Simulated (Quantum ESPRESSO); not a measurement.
# BaZrO3: pressure against volume, fitted and tested on a withheld row

System: BaZrO3, 1 Ba, 1 Zr and 3 O in the cell, space group Pm-3m. From the study “BaZrO3 (Pm-3m): a mode Grüneisen parameter, worked out”.

Method: DFT LDA, scalar-relativistic, plane waves, GBRV ultrasoft pseudopotentials (Quantum ESPRESSO 7.5). Settings shared by all rows: cutoff 55 Ry, 6×6×6 k-mesh, fixed occupations, SCF threshold 1.00e-12 Ry.

Each row is one run; the cell is scaled evenly and the fractional positions agree within 0.0002.

The table, with one value held back (times on 4 MPI ranks of AMD EPYC 9R14 (Zen 4), shared host):

```csv
volume (Å³/atom),pressure (GPa),time
13.473,12.28,16 s
13.903,5.56,15 s
14.333,?,18 s
14.763,-4.99,17 s
15.193,-9.10,17 s
```

Q: Fit the rows given and predict the pressure at volume = 14.333 Å³/atom.

**Law.** The bulk modulus is B = −dP/d ln V, and it changes with volume, so the pressure is fitted as a parabola in u = ln(V/14.333). In symbols, P = c0 + c1 u + c2 u², with pressure in GPa.

**Fit.** Least squares on 4 rows gives c0 = -0.15001, c1 = -176.307 and c2 = 393.919.

| volume (Å³/atom) | u | computed | fit | computed − fit |
| --- | --- | --- | --- | --- |
| 13.473 | -0.061877 | 12.28 | 12.268 | 0.012 |
| 13.903 | -0.03046 | 5.56 | 5.586 | -0.026 |
| 14.763 | 0.029559 | -4.99 | -5.017 | 0.027 |
| 15.193 | 0.05827 | -9.10 | -9.086 | -0.014 |

At V = 14.333, where u = 0, the slope gives B = −dP/d ln V = 176 GPa. The fit crosses zero pressure at u = -8.5e-4, V = 14.32 Å³/atom.

**Prediction.** At volume = 14.333 Å³/atom, u = 0, so the law predicts -0.150 GPa. The computed value is -0.14 GPa, 0.010 above the prediction. The row lies between fitted rows, so this is an interpolation.

[Host names and launcher messages were left out of these logs when they were recorded.]

[Logs are printed without paths, hosts, clocks, repeated set-up lines and the standing remarks that a program may print on its own settings, such as how far it seeks lower states.]

[Hosts, paths, dates, database ids (printed as entryN), source tags and the programs' standing remarks are cut or masked in the printed files.]
